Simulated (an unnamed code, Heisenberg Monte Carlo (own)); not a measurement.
## Two sublattices by hand: the ordering temperature of FeCo (Wairauite)

FeCo (Wairauite) holds two kinds of magnetic site. Work out the mean-field ordering temperature by hand from the computed couplings, and check the program's value.

Method: PBEsol; plane-wave spin-polarised DFT, collinear, default PAW files, exchange couplings from one run's states, in the unnamed code.

In doubt: couplings from runs with rigid moments are approximate, which bears on exchange couplings and what follows from them.

## Step 1: The starting structure

Symmetry: Pm-3m, No. 221, cubic system. Conventional cell: a = 2.857 Å, b = 2.857 Å, c = 2.857 Å, α = 90.00°, β = 90.00°, γ = 90.00°. Nearest to Fe lie 8 Co at 2.47 Å. Nearest to Co lie 8 Fe at 2.47 Å. Farther neighbours are not listed.

## Step 2: The couplings

The input, input.yaml:

```yaml
crystal:
  lattice:
    - [2.857, 0.0, 0.0]
    - [0.0, 2.857, 0.0]
    - [0.0, 0.0, 2.857]
  atoms:
    - { symbol: Fe, position: [0.5, 0.5, 0.5], spin: 2.8 }
    - { symbol: Co, position: [0.0, 0.0, 0.0], spin: 1.8 }
magnetization:
  spin_polarized: true
kpoints:
  mp_grid: { grid: [14, 14, 14] }
  band_path:
    path:
      - [0.0, 0.0, 0.0]
      - [0.0, 0.5, 0.0]
      - [0.5, 0.5, 0.0]
      - [0.0, 0.0, 0.0]
      - [0.5, 0.5, 0.5]
      - [0.0, 0.5, 0.0]
      - [0.5, 0.5, 0.5]
    npoints: 11
hamiltonian:
  xc: pbesol
scf:
  occupations: { method: fermi_dirac, width: 0.1 }
  lower_state_search: "off"
output:
  write_bands: true
  eigenstates:
    nscf_kmesh: { grid: [14, 14, 14] }
    top_band: c34
    exchange_couplings: { magnetic: [{ species: Fe }, { species: Co }] }
checkpoint:
  read: ground.run
```

Run with:

```sh
dft run input.yaml --threads 4 --pin off --max-ram 8192MiB --backend cpu --events-out ev --progress --plain --runs-dir out
```

Numbers of over 12 decimals in the logs are rounded to 6 here.

The program printed:

```text
[...]
k-point 0 ↑: bands = [... 13 lower, 14.8184, 15.9313, 15.9313, 17.0083, 17.0083, 17.0083, 26.6974, 26.6974, ... 2 higher]
  k-point 1 ↑: bands = [... 13 lower, 14.8448, 15.8895, 15.9479, 16.9288, 16.9288, 16.9800, 25.9357, 26.8864, ... 2 higher]
  k-point 2 ↑: bands = [... 13 lower, 14.9229, 15.7657, 15.9960, 16.7119, 16.7119, 16.8965, 24.3205, 27.4306, ... 2 higher]
  k-point 119 ↓: bands = [... 13 lower, 15.6772, 18.4592, 18.4592, 19.3970, 19.3970, 26.1891, 26.1891, 26.1891, ... 2 higher]
[key lines of the parts left out:]
SCF converged after 2 iterations
Magnetization: 4.5234 μB (18.7617 up, 14.2383 down)
Free energy (F): -9541.872398 eV
Fermi energy:    17.865624 eV
```

The job ended after 3.7 min (4 threads of Arm Neoverse V1, shared host; peak memory 1.3 GiB).

This run about the ferromagnetic state, at constrained moments, gave the couplings below, with E = −Σ J_ij e_i·e_j over ordered pairs of unit vectors. The magnetic atoms fall into two kinds: Fe(A) (Fe1) and Co(B) (Co2). For one atom of each kind the table lists the shells whose term z × |J| reaches 3 % of the larger total from either end (a cut chosen so that the result stays within 4 % of the full sum); s is +1 for parallel and −1 for opposed moments in this state.

| from | to | distance (Å) | z | s | J (meV) | z s J (meV) |
| --- | --- | --- | --- | --- | --- | --- |
| Fe(A) | Fe(A) | 2.86 | 6 | +1 | -2.06 | -12.4 |
| Fe(A) | Fe(A) | 4.95 | 8 | +1 | -4.16 | -33.3 |
| Fe(A) | Fe(A) | 7.00 | 24 | +1 | -1.04 | -25.0 |
| Fe(A) | Co(B) | 2.47 | 8 | +1 | 39.1 | 313 |
| Fe(A) | Co(B) | 4.74 | 24 | +1 | 1.68 | 40.3 |
| Co(B) | Fe(A) | 2.47 | 8 | +1 | 39.1 | 313 |
| Co(B) | Fe(A) | 4.74 | 24 | +1 | 1.68 | 40.3 |

## Step 3: The molecular fields

Let m_A and m_B be the thermal means along each atom's own direction. Each pair counts twice, so an atom of kind a feels h_a = 2 Σ_b M_ab m_b, with M_ab the sum of z s J from a to the atoms of kind b. For classical unit spins m_a ≈ h_a/(3 k_BT) near the transition, so order sets in where k_BT = (2/3) λ, with λ the largest eigenvalue of M.

| M (meV) | to Fe(A) | to Co(B) |
| --- | --- | --- |
| from Fe(A) | -70.6 | 353.1 |
| from Co(B) | 353.1 | 0 |

λ = (M_AA + M_BB)/2 + √[((M_AA − M_BB)/2)² + M_AB M_BA] = -35.3 + √[(-35.3)² + 124694] = 320 meV, so T = 2 × 319.6 / (3 × 0.08617) = 2472 K. The program, with all shells, gives 2378 K.

## Step 4: Summary of results

```json
{
 "largest eigenvalue of M": "320 meV",
 "mean-field temperature by hand": "2472 K",
 "mean-field temperature of the program": "2378 K"
}
```

**Reading.** The 2 × 2 matrix gives a mean-field temperature of 2472 K, 4.0 % from the program's value. The eigenvector has m_B/m_A = 1.1: just below the transition both kinds order alike. With fluctuations the other estimates are 1695 K by Tyablikov, 1757 K by Monte Carlo (own code), smoothed heat-capacity peak and 1928 K by its susceptibility peak.

What this leaves open: On simple test lattices, Monte Carlo cells of this size put the heat-capacity peak about 5 % under the transition. In sibling runs with other settings (the kind of rotation, doping and strain; 1 of 9 at rigid moments) the mean-field temperature, where this order stays the lowest by its couplings, runs from 1763 to 2453 K. This exercise is set only for crystals whose listed pairs give the program's mean-field value within 4 %, so that agreement is no test of the method. Temperatures are for classical spins of fixed length. Moments collapsed or turned in other starts, so a Heisenberg model is a rough guide here. The cell is a database entry; whether it is the phase that this substance takes at low temperature was not checked, so the results belong to this structure alone. The program's own search for lower states was off in the run that this rests on.

[Logs and program files are shortened in this print: banners, set-up blocks, solver, clock and traceback lines can be left out without a mark of their own.]

[Logs are printed without paths, hosts, clocks, repeated set-up lines and the standing remarks that a program may print on its own settings, such as how far it seeks lower states.]

[Hosts, paths, dates, database ids (printed as entryN), source tags and the programs' standing remarks are cut or masked in the printed files.]

[Where a cell is said to come from a database of computed structures, the database is the Materials Project.]
